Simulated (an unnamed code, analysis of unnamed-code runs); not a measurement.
# Where N_O puts its levels in the gap of Al2O3 (R-3c)

Aim: at which Fermi levels does N_O in Al2O3 (R-3c) change its charge? The model is a cell of 80 host atoms with 1 O taken out and 1 N put in.

Program: the unnamed code. Level of theory: place-levels on PBE runs: charge-transition levels and formation energies with image-charge correction and potential alignment at the atomic sites; PAW set soft_1. Results are calculated unless marked as measured.

The experiments to compare with:

For Al2O3, alpha (corundum) (high-purity reference sample), “Multi-petahertz electron interference in Cr:Al2O3 solid-state material” (2018, pmc:5906618) quotes earlier work: band gap (optical band gap of host from absorption) 8.7 eV [literature value quoted for a high-purity sample; optical absorption edge, temperature …].

## (1) Set-up

The cell holds 80 atoms: 32 Al, 47 O and 1 N. Cell: a = 10.361 Å, b = 10.361 Å, c = 10.361 Å, α = 55.3°, β = 55.3°, γ = 55.3°. It derives from Al2O3 (space group R-3c). Nearest the centre at fractional (0.625, 0.278, 0.472): N49 at 0.00 Å, Al2 at 1.87 Å, Al41 at 1.87 Å, Al53 at 1.99 Å, Al54 at 1.99 Å, O16 at 2.55 Å, O80 at 2.55 Å, O18 at 2.65 Å.

Screening for the image-charge correction: ε∞ = (3.29, 3.29, 3.26), ε0 = (9.66, 9.66, 11.75), from a response run on this crystal (DFPT, PBEsol) at that run's own cell.

The cell's shortest repeat is 9.6 Å.

## (2) The runs of each charge state

A transition level is the Fermi level at which two charge states cost the same, so each charge needs its own total energy, at its own relaxed structure.

Each atom starts 0.05 Å or so off its site in a random direction: a symmetric start keeps its symmetry, and would miss off-centre moves and Jahn–Teller distortions. Forces are taken at the zone centre alone. The cell holds 1 electron fewer than the neutral one, with a uniform background that keeps it neutral on the whole.

The sampling was tested on the host first: at the k-points planned (1x1x1 Gamma-centred) its energy lies 0.006 eV an atom from the dense-mesh value, under the bound of 0.02 eV set for this test; that bounds the host's error, not the defect's.

One of the inputs; charge, spin and start change from state to state.

File qp1.relax_smeared/input.yaml:

```yaml
crystal:
  lattice:
    - [4.80788353, 2.77583285, 8.7484142]
    - [-4.80788353, 2.77583285, 8.7484142]
    - [0.0, -5.5516657, 8.7484142]
  atoms:
    - { symbol: Al, position: [0.32394385, 0.32394385, 0.32394385] }
    - { symbol: Al, position: [0.42605615, 0.42605615, 0.42605615] }
    - { symbol: Al, position: [0.07394385, 0.07394385, 0.07394385] }
    - { symbol: Al, position: [0.17605615, 0.17605615, 0.17605615] }
    - { symbol: O, position: [0.22192543, 0.02807457, 0.375] }
    - { symbol: O, position: [0.47192543, 0.125, 0.27807457] }
    - { symbol: O, position: [0.02807457, 0.375, 0.22192543] }
    - { symbol: O, position: [0.375, 0.22192543, 0.02807457] }
    - { symbol: O, position: [0.125, 0.27807457, 0.47192543] }
    - { symbol: O, position: [0.27807457, 0.47192543, 0.125] }
    - { symbol: Al, position: [0.32394385, 0.32394385, 0.82394385] }
    - { symbol: Al, position: [0.42605615, 0.42605615, 0.92605615] }
    - { symbol: Al, position: [0.07394385, 0.07394385, 0.57394385] }
    - { symbol: Al, position: [0.17605615, 0.17605615, 0.67605615] }
    - { symbol: O, position: [0.22192543, 0.02807457, 0.875] }
    - { symbol: O, position: [0.47192543, 0.125, 0.77807457] }
    - { symbol: O, position: [0.02807457, 0.375, 0.72192543] }
    - { symbol: O, position: [0.375, 0.22192543, 0.52807457] }
    - { symbol: O, position: [0.125, 0.27807457, 0.97192543] }
    - { symbol: O, position: [0.27807457, 0.47192543, 0.625] }
    - { symbol: Al, position: [0.32394385, 0.82394385, 0.32394385] }
    - { symbol: Al, position: [0.42605615, 0.92605615, 0.42605615] }
    - { symbol: Al, position: [0.07394385, 0.57394385, 0.07394385] }
    - { symbol: Al, position: [0.17605615, 0.67605615, 0.17605615] }
    - { symbol: O, position: [0.22192543, 0.52807457, 0.375] }
    - { symbol: O, position: [0.47192543, 0.625, 0.27807457] }
    - { symbol: O, position: [0.02807457, 0.875, 0.22192543] }
    - { symbol: O, position: [0.375, 0.72192543, 0.02807457] }
    - { symbol: O, position: [0.125, 0.77807457, 0.47192543] }
    - { symbol: O, position: [0.27807457, 0.97192543, 0.125] }
    - { symbol: Al, position: [0.32394385, 0.82394385, 0.82394385] }
    - { symbol: Al, position: [0.42605615, 0.92605615, 0.92605615] }
    - { symbol: Al, position: [0.07394385, 0.57394385, 0.57394385] }
    - { symbol: Al, position: [0.17605615, 0.67605615, 0.67605615] }
    - { symbol: O, position: [0.22192543, 0.52807457, 0.875] }
    - { symbol: O, position: [0.47192543, 0.625, 0.77807457] }
    - { symbol: O, position: [0.02807457, 0.875, 0.72192543] }
    - { symbol: O, position: [0.375, 0.72192543, 0.52807457] }
    - { symbol: O, position: [0.125, 0.77807457, 0.97192543] }
    - { symbol: O, position: [0.27807457, 0.97192543, 0.625] }
    - { symbol: Al, position: [0.82394385, 0.32394385, 0.32394385] }
    - { symbol: Al, position: [0.92605615, 0.42605615, 0.42605615] }
    - { symbol: Al, position: [0.57394385, 0.07394385, 0.07394385] }
    - { symbol: Al, position: [0.67605615, 0.17605615, 0.17605615] }
    - { symbol: O, position: [0.72192543, 0.02807457, 0.375] }
    - { symbol: O, position: [0.97192543, 0.125, 0.27807457] }
    - { symbol: O, position: [0.52807457, 0.375, 0.22192543] }
    - { symbol: O, position: [0.875, 0.22192543, 0.02807457] }
    - { symbol: "N", position: [0.625, 0.27807457, 0.47192543] }
    - { symbol: O, position: [0.77807457, 0.47192543, 0.125] }
    - { symbol: Al, position: [0.82394385, 0.32394385, 0.82394385] }
    - { symbol: Al, position: [0.92605615, 0.42605615, 0.92605615] }
    - { symbol: Al, position: [0.57394385, 0.07394385, 0.57394385] }
    - { symbol: Al, position: [0.67605615, 0.17605615, 0.67605615] }
    - { symbol: O, position: [0.72192543, 0.02807457, 0.875] }
[... 5 lines left out ...]
    - { symbol: Al, position: [0.82394385, 0.82394385, 0.32394385] }
    - { symbol: Al, position: [0.92605615, 0.92605615, 0.42605615] }
    - { symbol: Al, position: [0.57394385, 0.57394385, 0.07394385] }
    - { symbol: Al, position: [0.67605615, 0.67605615, 0.17605615] }
[... 4 lines left out ...]
    - { symbol: O, position: [0.625, 0.77807457, 0.47192543] }
    - { symbol: O, position: [0.77807457, 0.97192543, 0.125] }
    - { symbol: Al, position: [0.82394385, 0.82394385, 0.82394385] }
    - { symbol: Al, position: [0.92605615, 0.92605615, 0.92605615] }
    - { symbol: Al, position: [0.57394385, 0.57394385, 0.57394385] }
    - { symbol: Al, position: [0.67605615, 0.67605615, 0.67605615] }
    - { symbol: O, position: [0.72192543, 0.52807457, 0.875] }
    - { symbol: O, position: [0.97192543, 0.625, 0.77807457] }
    - { symbol: O, position: [0.52807457, 0.875, 0.72192543] }
    - { symbol: O, position: [0.875, 0.72192543, 0.52807457] }
    - { symbol: O, position: [0.625, 0.77807457, 0.97192543] }
    - { symbol: O, position: [0.77807457, 0.97192543, 0.625] }
  host:
    repeats: [2, 2, 2]
    atoms:
      - { symbol: Al, position: [0.64788771, 0.64788771, 0.64788771] }
      - { symbol: Al, position: [0.85211229, 0.85211229, 0.85211229] }
      # ... 8 more atoms of the perfect host
total_charge: 1
basis:
  ecutwfc: 420
  xc_grid: 2
hamiltonian:
  xc: pbe
  pseudopotentials: { kind: paw, paw: { folder: soft_1 } }
kpoints:
  mp_grid: { grid: [1, 1, 1] }
scf:
  occupations: { method: fermi_dirac, width: 0.01 }
  max_iter: 100
output:
  forces: true
  charged_corrections:
    epsilon: [3.29, 3.29, 3.26]
    static_epsilon: [9.66, 9.66, 11.75]
    defect_position: [0.625, 0.278075, 0.471925]
relax:
  f_tol: 0.01
  max_steps: 80
  random_displacement: { amplitude: 0.05, seed: 6537 }
checkpoint:
  write: "../qp1.relax_smeared.run"
  compress: false
  write_wavefunctions: true
  write_every: 100000
```

Command:

```sh
$ dft run input.yaml --threads 4 --pin off --max-ram 11304MiB --backend cpu --events-out ev --progress --plain --runs-dir out
```

The run of this state that the levels use, under PBE:

File qp1.point/input.yaml:

```yaml
crystal:
  checkpoint: "../qp1.relax_smeared.run"
  host: checkpoint
total_charge: 1
basis:
  ecutwfc: 420
  xc_grid: 2
hamiltonian:
  xc: pbe
  pseudopotentials: { kind: paw, paw: { folder: soft_1 } }
kpoints:
  mp_grid: { grid: [1, 1, 1] }
scf:
  occupations: { method: fermi_dirac, width: 0.01 }
  max_iter: 100
output:
  forces: true
  eigenvalues: true
  charged_corrections:
    epsilon: [3.29, 3.29, 3.26]
    static_epsilon: [9.66, 9.66, 11.75]
    defect_position: [0.625, 0.278075, 0.471925]
  eigenstates: { localisation: true }
  populations: true
  band_densities: [{ bands: [v1, v1] }, { bands: [c1, c1] }]
  write_density: true
  write_potential: true
  volumetric_format: npy
checkpoint:
  read: "../qp1.relax_smeared.run"
  write: "../qp1.point.run"
  compress: false
  write_wavefunctions: false
  write_every: 100000
```

Relaxations under PBE at the zone centre alone; times on 4 threads of Arm Neoverse V1, shared host:

| charge | moment (μB) | occupations | outcome | steps | largest displacement against the far atoms (Å) | time |
| --- | --- | --- | --- | --- | --- | --- |
| 0 | 1 | fermi-dirac | converged | 5 | 0.06 | 59 s |
| +1 | 0 | fermi-dirac | converged | 28 | 0.76 | 2.3 min |
| +1 | 2 | fermi-dirac | converged | 7 | 0.17 | 76 s |

Single points under PBE at the zone centre alone; times on 4 threads of Arm Neoverse V1, shared host:

| charge | moment (μB) | occupations | outcome | time |
| --- | --- | --- | --- | --- |
| 0 | 1 | fermi-dirac | converged | 18 s |
| +1 | 0 | fermi-dirac | converged | 9.6 s |
| +1 | 2 | fermi-dirac | converged | 19 s |

Distances (Å) from N49 to the nearest atoms after relaxation with PBE:

| charge | moment (μB) | 1. | 2. | 3. | 4. | 5. | 6. |
| --- | --- | --- | --- | --- | --- | --- | --- |
| 0 | 1 | Al 1.90 | Al 1.90 | Al 2.03 | Al 2.03 | O 2.62 | O 2.62 |
| +1 | 0 | O 1.67 | Al 1.92 | Al 1.98 | Al 1.98 | Al 2.28 | O 2.58 |
| +1 | 2 | Al 1.93 | Al 1.93 | Al 2.21 | Al 2.21 | O 2.65 | O 2.65 |

## (3) Levels against the band edges, PBE

A charged cell interacts with its images and the background, and its potential has another zero than the host's. place-levels removes the first by a point-charge model, screened by the static dielectric constant since the ions have relaxed around the charge, and the second by comparing potentials at atoms far from the defect.

The host is a run of the defect-free crystal in the same cutoffs, grids and k-points, so that basis and sampling errors cancel in part in the differences. The host is run in a cell of 10 atoms on a matching mesh. Its band edges are searched through the zone by a band path, so the gap is smaller than, or equal to, that on the mesh. Chemical potentials are energies per atom of O (O2 molecule) and N (N2 molecule), run with the same functional and cutoff.

File levels.point.yaml:

```yaml
host:
  run: host.point.run
states: [q0_M1.point.run, qp1.point.run, qp1_M2.point.run]
geometry_from:
  q0_M1.point.run: q0_M1.relax_smeared.run
  qp1.point.run: qp1.relax_smeared.run
  qp1_M2.point.run: qp1_M2.relax_smeared.run
  host.point.run: host.relax.run
chemical_potentials:
  O:
    energy: -564.975157
    dataset: <sha256 of the dataset>
  "N":
    energy: -384.01636
    dataset: "<sha256 of the dataset>"
epsilon: [3.29, 3.29, 3.26]
static_epsilon: [9.66, 9.66, 11.75]
vertical:
  - { from: qp1.point.run, to: qp1.point_neutral.run }
  - { from: qp1_M2.point.run, to: qp1_M2.point_neutral.run }
```

Command:

```sh
$ dft place-levels levels.point.yaml -- --threads 4 --pin off --max-ram 11304MiB
```

Numbers of over 12 decimals in the logs are rounded to 6 here.

The program printed:

```text
[... repeated set-up lines and file paths are left out, and long positions are rounded to six places ...]
(+1/0) 0.396 eV above the valence edge, 5.455 eV under the conduction edge
formation energy of charge +1: +5.098 eV with the Fermi level at the valence edge
formation energy of charge 0: +5.493 eV with the Fermi level at the valence edge
vertical +1 to 0: no energy, since no alignment is typed
  the change from vertical[0].from (qp1.point.run) to vertical[0].to (qp1.point_neutral.run): by its potential at epsilon [3.29, 3.29, 3.26] it stands at 0.674 0.172 0.417, with an rms radius of about 1.6 Å (0.6 1.3 0.7 Å across the planes of the cell's [...]
vertical +1 to 0: no energy, since no alignment is typed
  the change from vertical[1].from (qp1_M2.point.run) to vertical[1].to (qp1_M2.point_neutral.run): by its potential at epsilon [3.29, 3.29, 3.26] it stands at 0.625 0.298 0.452, with an rms radius of about 2.3 Å (0.9 1.5 1.5 Å across the planes of the cell's [...]
  edges by pbe, gap 5.851 eV; the host is sampled to repeats of 9.62 Å
  the defect's cells are sampled to repeats of 9.62 Å, like sampling
  charge +1: -44378.0901 eV with its correction of +0.193 eV, at epsilon [9.66, 9.66, 11.75], aligned at sites: -0.0336 eV, mean over 29 atomic sites at or beyond 4.81 Å from the host's site at [0.6250, 0.2782, 0.4718] by the defect at [0.6250, 0.2781, [...]
  charge 0: +0.000 eV for its dipole among its images, +0.000 omitted
  charge +1: states[1] (qp1.point.run) stands 0.012 eV higher, with a moment of 0.00 μB against 2.00
  of states[2] (qp1_M2.point.run): it parts from the run at its places by a charge that spreads by about 1.5 Å along one vector (1.4 Å or more is wide), by its potential at epsilon [3.29, 3.29, 3.26], taken for that of held ions (one typed too small widens [...]
  of states[0] (q0_M1.point.run): its only k-point is the zone centre, where a defect's energies can be off by tenths of an eV or more: see "From the zone centre to a mesh" in the quickstart; stability_check_not_made
  of states[1] (qp1.point.run): its only k-point is the zone centre, where a defect's energies can be off by tenths of an eV or more: see "From the zone centre to a mesh" in the quickstart; [...]
  of vertical[0].from (qp1.point.run): its only k-point is the zone centre, where a defect's energies can be off by tenths of an eV or more: see "From the zone centre to a mesh" in the quickstart; [...]
  of vertical[0].to (qp1.point_neutral.run): its only k-point is the zone centre, where a defect's energies can be off by tenths of an eV or more: see "From the zone centre to a mesh" in the quickstart; [...]
  of vertical[1].from (qp1_M2.point.run): its only k-point is the zone centre, where a defect's energies can be off by tenths of an eV or more: see "From the zone centre to a mesh" in the quickstart; [...]
  of vertical[1].to (qp1_M2.point_neutral.run): its only k-point is the zone centre, where a defect's energies can be off by tenths of an eV or more: see "From the zone centre to a mesh" in the quickstart; [...]
```

The job ended after 0.38 s (4 threads of Arm Neoverse V1, shared host).

Levels between the charges placed, in eV above the valence top:

|  | gap (eV) | (+1/0) |
| --- | --- | --- |
| PBE | 5.85 | 0.40 |

Corrections by state:

| charge | moment (μB) | image terms and alignment (eV) | band filling (eV) | ε used | over the lowest of its charge, as the program ranks them, band filling apart (eV) |
| --- | --- | --- | --- | --- | --- |
| +1 | 2.0 | 0.193 | - | principal values (9.66, 9.66, 11.75) | 0.000 |
| 0 | 1.0 | 0.000 | - | - | 0.000 |
| +1 | 0.0 | 0.170 | - | principal values (9.66, 9.66, 11.75) | 0.012 |

The charged structures listed were also run neutral, and place-levels reads from each pair, by the potential or the spins, how wide the charge is by which they differ; that can be the carrier of either run.

| charge | rms radius (Å) | spread where it is widest against the cell (Å) | wide from (Å) | reading |
| --- | --- | --- | --- | --- |
| +1 | 2.3 | 1.46 | 1.37 | wide |

The neutral runs of these pairs need not share the spin of the lowest neutral state, and very wide values only mean spread over the cell.

From the program's caveats on the states, each cut to its opening words:

- charge +1 (2 μB): it parts from the run at its places by a charge that spreads by about 1.5 Å along one vector (1.4 Å or more is wide), by its potential at epsilon [3.29, 3.29, [...]
- charge +1 (2 μB), 0 (1 μB), +1: its only k-point is the zone centre, where a defect's energies can be off by tenths of an eV or more
- charge +1 (2 μB): its displacements don't fall off away from the defect: farther atoms stand 0.011 Å off the host's places
- charge 0 (1 μB): flagged: stability check not made
- charge +1: its alignment with the host at atomic sites is doubtful: the mean over the far sites moves by +0.0536 eV from their farther parts to their nearer, more than [...]
- charge +1: its displacements don't fall off away from the defect: farther atoms stand 0.036 Å off the host's places

The host's formation energy from the elements is -2.977 eV per atom; it sets how far the chemical potentials can move.

Limit set by the element alone; other compounds of these elements are not counted. Chemical potentials from the elements' reference states: Al 0.00 eV, O -4.96 eV, N 0.00 eV. Formation energies (Al-rich), with the Fermi level at the valence top and at the conduction bottom (gap 5.85 eV):

| charge | at valence top (eV) | at conduction bottom (eV) | correction included (eV) |
| --- | --- | --- | --- |
| +1 | 0.14 | 5.99 | 0.19 |
| 0 | 0.53 | 0.53 | 0.00 |

Fermi level (eV), lowest formation energy (eV) and a bar from the least value:
```
     0.00       0.14 
     0.53       0.53 ##############################
     1.06       0.53 ##############################
     1.59       0.53 ##############################
     2.13       0.53 ##############################
     2.66       0.53 ##############################
     3.19       0.53 ##############################
     3.72       0.53 ##############################
     4.26       0.53 ##############################
     4.79       0.53 ##############################
     5.32       0.53 ##############################
     5.85       0.53 ##############################
```

Limit set by the element alone; other compounds of these elements are not counted. Chemical potentials from the elements' reference states: O 0.00 eV, Al -7.44 eV, N 0.00 eV. Formation energy by charge state (O-rich; gap 5.85 eV):

| charge | at valence top (eV) | at conduction bottom (eV) | correction included (eV) |
| --- | --- | --- | --- |
| +1 | 5.10 | 10.95 | 0.19 |
| 0 | 5.49 | 5.49 | 0.00 |

Fermi level (eV), lowest formation energy (eV) and a bar from the least value:
```
     0.00       5.10 
     0.53       5.49 ##############################
     1.06       5.49 ##############################
     1.59       5.49 ##############################
     2.13       5.49 ##############################
     2.66       5.49 ##############################
     3.19       5.49 ##############################
     3.72       5.49 ##############################
     4.26       5.49 ##############################
     4.79       5.49 ##############################
     5.32       5.49 ##############################
     5.85       5.49 ##############################
```

## (4) Summary of results

| Item | Value |
| --- | --- |
| gap of the host | 5.85 eV (PBE) |
| level (plus 1/0) | 0.40 eV above the valence top |
| lowest of the charges placed, just above the valence top (0.02 eV) | +1 |
| lowest of the charges placed, just below the conduction bottom (0.02 eV) | 0 |
| lowest formation energy at mid-gap of the charges run, Al-rich | 0.53 eV |
| lowest formation energy at mid-gap of the charges run, O-rich | 5.49 eV |

**Reading.** Of the charges placed (0 and +1), the lowest changes at 0.40 eV (+1/0) above the valence top, in a gap of 5.85 eV. Charges above +1 and below 0 were not placed, so these runs say nothing of levels that involve them. States placed: +1 at 2 μB and 0 μB; 0 at 1 μB. Other spin states or structures, where not listed, weren't placed. N is taken at its element; compounds, which aren't counted here, bound the chemical potentials and would shift these formation energies. The program doubts the alignment of potentials for at least one state, a sign that the cell is small. What this leaves open: sampling at the zone centre alone can move energies of charged and open-shell states by tenths of an eV or more in cells of this size; PBE makes the gap too small and tends to spread out bound carriers; where a gas molecule sets a chemical potential or the host's formation energy, its binding is uncorrected.

Comparison with the measured values:

| quantity | measured | PBE |
| --- | --- | --- |
| band gap (least gap of the host; the measured gap is an optical one, which needn't be the least gap) (eV) | 8.7 | 5.85 (-2.85 eV) |

Measured values from pmc:5906618 (2018).

**Verdict.** The band gap is off by -2.85 eV: a clear miss. Local and semilocal functionals usually give gaps below the measured ones. An optical gap can lie under the band gap by the exciton's binding. Zero-point and thermal motion shift the measured gap.

[Logs are printed without paths, hosts, clocks, repeated set-up lines and the standing remarks that a program may print on its own settings, such as how far it seeks lower states.]

[Hosts, paths, dates, database ids (printed as entryN), source tags and the programs' standing remarks are cut or masked in the printed files.]

[Where a table of states has a column of steps, it counts the stored structures, which are thinned; the runs took as many ionic steps or more.]

[A defect's name tells the site on which it was built; relaxed atoms can leave that site.]

[For some hosts the program warned that the k-mesh of the response run may be too coarse for force constants and the static dielectric constant; such warnings are not shown here.]
